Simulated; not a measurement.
# The energy per atom of K (bcc)

A reference phase for chemical potentials: K (bcc).

Method: plane-wave PAW DFT, r2SCAN; relaxation of a reference phase for chemical potentials; PAW set soft_1.

The database entry behind the starting cell lists a temperature near 5 K, so it need not match the best structure at ambient conditions.

**1. Starting point**

Symmetry: Im-3m, No. 229, cubic system. Conventional cell: a = 5.225 Å, b = 5.225 Å, c = 5.225 Å, α = 90.00°, β = 90.00°, γ = 90.00°. Nearest to K lie 8 K at 4.52 Å.

**2. Reference phase**

Cell and atoms are relaxed together, until forces and stress fall under their thresholds.

r2scan/input.yaml

```yaml
crystal:
  lattice:
    - [-2.6125, 2.6125, 2.6125]
    - [2.6125, -2.6125, 2.6125]
    - [2.6125, 2.6125, -2.6125]
  atoms:
    - { symbol: K, position: [0.0, 0.0, 0.0] }
basis:
  ecutwfc: 500
  xc_grid: 2
hamiltonian:
  xc: r2scan
  pseudopotentials: { kind: paw, paw: { folder: soft_1 } }
kpoints:
  mp_grid: { grid: [11, 11, 11] }
scf:
  occupations: { method: fermi_dirac, width: 0.05 }
  max_iter: 150
output:
  forces: true
  stress: true
relax:
  f_tol: 0.01
  max_steps: 60
  cell: {}
checkpoint:
  write: "../r2scan.run"
  compress: false
  write_wavefunctions: false
  write_every: 100000
```

Command:

```sh
$ dft run input.yaml --threads 2 --pin off --max-ram 7536MiB --backend cpu --events-out ev --progress --plain --runs-dir out
```

Numbers of over 12 decimals in the logs are rounded to 6 here.

The log of the run:

```text
[... repeated set-up lines and file paths are left out, and long positions are rounded to six places ...]
Engine: dft, aarch64-unknown-linux-gnu
Pseudopotentials: kind: paw
Pseudopotential: K, paw, valence charge 9, recommended cutoff 500 eV (meta_gga), soft_1/K.paw
Functional definition: r2SCAN
  parameter k0 = 0.174
  parameter k1 = 0.065
  parameter a1 = 4.9479
  exchange = r2scan_x(k0 = k0, k1 = k1, a1 = a1)
  correlation = r2scan_c
Crystal: 1 atoms, lattice volume = 71.323 Å³
Basis set: ecut = 500 eV, 1865 PW (Γ), exchange–correlation on 72×72×72 points (8 copies of the dense FFT grid, shifted against one another)
Bands: 9, of which v1, the nominal top of the filled ones, is band 5 counted from 1 (4 counted from 0)
Symmetry: 48 space group operations
Space group: Im-3m (ITA 229), of the structure as read, at distance tolerance 4.1e-5 Å
k-points: 56 of 1331
Non-local potential: K, projectors of the file, l = 0: 3, l = 1: 2, l = 2: 2
PAW form: soft (Blöchl's): semilocal exchange-correlation on the pseudo side does not see the compensation charge
PAW frozen core: K, regenerated for the run's functional (the file was generated under x = pbe(κ = 0.804, μ = 0.219515), c = pbe(β = 0.066725))
PAW one-centre angular grid: K, 302 points (default); XC on 160 Gauss nodes
Initial density: superposition of atomic densities (chi_scale 0.1, normalization cell)
Initial wavefunctions: pseudopotential atomic-orbital guess
Functional: x = r2scan, c = r2scan; τ floored in thin density (d = 2e-4 eV/Å³)
iter 1 solved again at ethr=3.05e-4 eV; its pass at ethr=3.10e-3 eV (dr2=2.74e-2 eV) is discarded
SCF iter   1: F=—  HF=-1542.477524 eV  |F-HF|=—  |Δ(HF+E_count)|=         —  Δρ=4.65e-3  dr2=2.66e-2  dr2_τ=6.04e-4  ethr=3.05e-4  ⟨swp⟩=1.0  Hψ=4816  notcnv=0
preconditioner: auto → Kerker (q_TF=auto, 1.932 Å⁻¹)  [metal: Δε(μ)=0.100 eV  Ē_g=4.551 eV  σ=0.050 eV  W_gap=0.46  n_scr=12 (ndim 8)  ℏωp=4.4 eV  f_vac=0.000  D(μ)=0.57/eV (n_scr^D=0)]
SCF iter   2: F=—  HF=-1542.478698 eV  |F-HF|=—  |Δ(HF+E_count)|=   1.17e-3  Δρ=2.64e-3  dr2=1.21e-2  dr2_τ=1.10e-4  ethr=2.95e-4  ⟨swp⟩=2.5  Hψ=849  notcnv=0
SCF iter   3: F=—  HF=-1542.479262 eV  |F-HF|=—  |Δ(HF+E_count)|=   5.65e-4  Δρ=9.46e-4  dr2=1.30e-3  dr2_τ=4.74e-5  ethr=1.35e-4  ⟨swp⟩=2.3  Hψ=962  notcnv=0
SCF iter   4: F=—  HF=-1542.479890 eV  |F-HF|=—  |Δ(HF+E_count)|=   6.27e-4  Δρ=1.21e-4  dr2=9.92e-6  dr2_τ=9.85e-7  ethr=1.45e-5  ⟨swp⟩=2.0  Hψ=952  notcnv=0
SCF iter   5: F=—  HF=-1542.479896 eV  |F-HF|=—  |Δ(HF+E_count)|=   6.17e-6  Δρ=3.05e-5  dr2=4.49e-7  dr2_τ=9.53e-8  ethr=1.10e-7  ⟨swp⟩=2.0  Hψ=759  notcnv=0
SCF iter   6: F=-1542.479897 eV  HF=-1542.479897 eV  |F-HF|=4.10e-8  |Δ(HF+E_count)|=   6.69e-7  Δρ=5.55e-6  dr2=3.08e-8  dr2_τ=1.89e-9  ethr=1.11e-9  ⟨swp⟩=4.5  Hψ=1524  notcnv=0
SCF 1 converged in 6 iterations: F = -1542.479897 eV  dr2 = 3.08e-8
  greatest PAW one-centre occupation: 0.990 electrons in one spin orbital (limit 2), on the K atom at site 0 (counted from 0), in its partial waves of l = 0
relax step   1: F+E_penalty+E_count = -1542.47989657 eV  Δ(F+E_penalty+E_count) = +0.000e0 eV  max|allowed force component| = 0.000e0 eV/Å  Δτ_max = 0.0000 Å  P = +0.270 GPa  Ω = 71.323 Å³  (6 SCF iters, dr2 threshold 1.00e-7 eV, accepted)
[... the SCF cycles and remarks between the steps are left out from here to the last step ...]
relax step   2: F+E_penalty+E_count = -1542.48078825 eV  Δ(F+E_penalty+E_count) = -8.917e-4 eV  max|allowed force component| = 0.000e0 eV/Å  Δτ_max = 0.0000 Å  P = +0.235 GPa  Ω = 71.898 Å³  energy of the carried Pulay correction = -1.467e-5 eV  (4 SCF iters, dr2 threshold 1.00e-7 eV, accepted)
relax step   3: F+E_penalty+E_count = -1542.48381434 eV  Δ(F+E_penalty+E_count) = -3.026e-3 eV  max|allowed force component| = 0.000e0 eV/Å  Δτ_max = 0.0000 Å  P = +0.018 GPa  Ω = 76.002 Å³  energy of the carried Pulay correction = -1.161e-4 eV  (8 SCF iters, dr2 threshold 1.00e-7 eV, accepted)
Initial wavefunctions: pseudopotential atomic-orbital guess (no wavefunctions were taken with the density)
iter 1 solved again at ethr=7.26e-8 eV; its pass at ethr=3.10e-3 eV (dr2=6.54e-6 eV) is discarded
SCF iter   1: F=—  HF=-1542.483947 eV  |F-HF|=—  |Δ(HF+E_count)|=         —  Δρ=5.11e-5  dr2=2.28e-7  dr2_τ=8.79e-7  ethr=7.26e-8  ⟨swp⟩=3.2  Hψ=5551  notcnv=0
SCF iter   2: F=—  HF=-1542.483948 eV  |F-HF|=—  |Δ(HF+E_count)|=   1.36e-6  Δρ=2.70e-5  dr2=7.46e-8  dr2_τ=5.38e-8  ethr=2.53e-9  ⟨swp⟩=2.0  Hψ=716  notcnv=0
SCF iter   3: F=—  HF=-1542.483948 eV  |F-HF|=—  |Δ(HF+E_count)|=   1.92e-8  Δρ=1.71e-6  dr2=1.28e-9  dr2_τ=6.83e-10  ethr=8.29e-10  ⟨swp⟩=2.0  Hψ=766  notcnv=0
SCF iter   4: F=—  HF=-1542.483948 eV  |F-HF|=—  |Δ(HF+E_count)|=   6.17e-9  Δρ=5.81e-7  dr2=2.84e-10  dr2_τ=2.43e-11  ethr=1.42e-11  ⟨swp⟩=2.0  Hψ=766  notcnv=0
SCF iter   5: F=—  HF=-1542.483948 eV  |F-HF|=—  |Δ(HF+E_count)|=  2.24e-10  Δρ=1.10e-7  dr2=2.27e-11  dr2_τ=1.31e-12  ethr=3.16e-12  ⟨swp⟩=2.0  Hψ=706  notcnv=0
SCF iter   6: F=-1542.483948 eV  HF=-1542.483948 eV  |F-HF|=4.55e-13  |Δ(HF+E_count)|=  1.86e-11  Δρ=3.14e-8  dr2=8.10e-13  dr2_τ=5.63e-14  ethr=1.00e-12  ⟨swp⟩=4.9  Hψ=1597  notcnv=0
SCF 4 converged in 6 iterations: F = -1542.483948 eV  dr2 = 8.10e-13
relax step   4: F+E_penalty+E_count = -1542.48394800 eV  Δ(F+E_penalty+E_count) = -1.337e-4 eV  max|allowed force component| = 0.000e0 eV/Å  Δτ_max = 0.0000 Å  P = +0.019 GPa  Ω = 76.002 Å³  stress off target by 1.94e-2 GPa  SCF on the basis re-selected at this cell (its energy is not comparable with the rows above)  (6 SCF iters)
basis re-selected at this cell: Δ(F+E_penalty+E_count) = -1.337e-4 eV, ΔP = +0.001 GPa vs the last step (what re-selecting the basis moved, of the pressure what is left beyond the Pulay correction that the steps carried, after the strain that the cell walked [...]
SCF converged after 6 iterations
Free energy (F): -1542.483948 eV
Harris-Foulkes:  -1542.483948 eV  (|F-HF|=4.55e-13)
Internal energy: -1542.478812 eV  (E = F + TS)
E sigma→0 (E₀):  -1542.481380 eV
Entropy (-TS):   -0.005136 eV (-5.136 meV/atom)
Fermi energy:    1.701632 eV
--- Per-component energies (eV) ---
  E_band       = -150.765156
  E_kinetic    = 252.776058
  E_local      = -761.892725  (includes V_loc(G=0)·N_el)
  E_nonlocal   = 12.898521
  E_hartree    = 272.206072
  E_xc         = -132.484242
  E_vxc        = -184.557424  (∫ρ·V_xc dr)
  E_paw        = -788.108900  (= ΣΔE_a)
  E_vpaw       = -25.625575  (= ΣTr[D̂ρ^β])
  E_aug_tail   = -0.000003  (compensation charges beyond the density's cutoff)
  E_vtau       = 11.223864  (kinetic-family band-sum trace: ∫τ·v_τ [+ j·A + Jᵃ·Aᵃ] dr)
  E_ewald      = -397.677409
  E_core_change = -0.196185  (= ΣΔE_core)
  E_smearing   = -0.005136  (= −TS)
  E_closure    = -0.000000  (closes the sum)
  Σ components = -1542.483948   (vs F -1542.483948, Δ=0.00e0)
--- Forces (eV/Å), atoms counted from 1 ---
  atom   1  K      0.00000000     0.00000000    -0.00000000
  max |Σ_I F_I| component: 4.93e-32 eV/Å
--- Stress (GPa, compression-positive) ---
        0.019362       0.000000      -0.000000
        0.000000       0.019362      -0.000000
        0.000000       0.000000       0.019362
  P = ⅓ Tr σ = 0.0194 GPa (0.194 kbar)
--- Relaxed structure (3 steps of the walk, 3 accepted, 1 SCFs on fresh bases) ---
  F+E_penalty+E_count = -1542.48394800 eV   max|allowed force component| = 0.000e0 eV/Å   (the final SCF, on the basis selected at the relaxed cell)
  cell:  # Å, volume = 76.0024 Å³
    - [-2.668430, 2.668430, 2.668430]
    - [2.668430, -2.668430, 2.668430]
    - [2.668430, 2.668430, -2.668430]
  atoms:
    - { symbol: K, position: [0.0, 0.0, 0.0] }
```

Elapsed: 11 s, on 2 threads of Arm Neoverse V2, shared host; peak memory 0.37 GiB; 19 s of CPU time.

Step by step:

```tsv
step	energy less that of the first step (eV)	largest force component (eV/Å)	pressure (GPa)	volume (Å³)
1	0.0000	0.0000	0.27	71.32
2	-0.0009	0.0000	0.24	71.90
3	-0.0039	0.0000	0.02	76.00
4*	-0.0041	0.0000	0.02	76.00
```

Relaxation steps marked * repeat the geometry before them on a plane-wave basis chosen anew for their cell, so energy and pressure can jump there.

```tsv
conventional cell, symmetrised	before	after	change
a (Å)	5.225	5.337	+2.1 %
b (Å)	5.225	5.337	+2.1 %
c (Å)	5.225	5.337	+2.1 %
volume (Å³/atom)	71.32	76.00	+6.6 %
```

The relaxed structure:

```xyz
1
Lattice="-2.6684 2.6684 2.6684 2.6684 -2.6684 2.6684 2.6684 2.6684 -2.6684" Properties=species:S:1:pos:R:3 pbc="T T T"
K     0.0000    0.0000    0.0000
```

This step gave:

| Quantity | Value |
| --- | --- |
| energy per atom on the program's zero | -1542.4814 eV |

The relaxation ends with a pressure of 0.02 GPa.

**3. Results**

```yaml
volume_per_atom_start_and_end: 71.32 and 76.00 Å³
cell_vectors_at_the_end_lengths: 4.622, 4.622, 4.622 Å
```

What this shows: The cell grew by 6.6 % in volume. The energy per atom is on the program's own zero and has a meaning only in differences between runs alike.

[Logs are printed without paths, hosts, clocks, repeated set-up lines and the standing remarks that a program may print on its own settings, such as how far it seeks lower states.]

[Elemental Th, Pa, Ac and Ra were run at their measured lattice, without relaxation.]

[Hosts, paths, dates, database ids (printed as entryN), source tags and the programs' standing remarks are cut or masked in the printed files.]
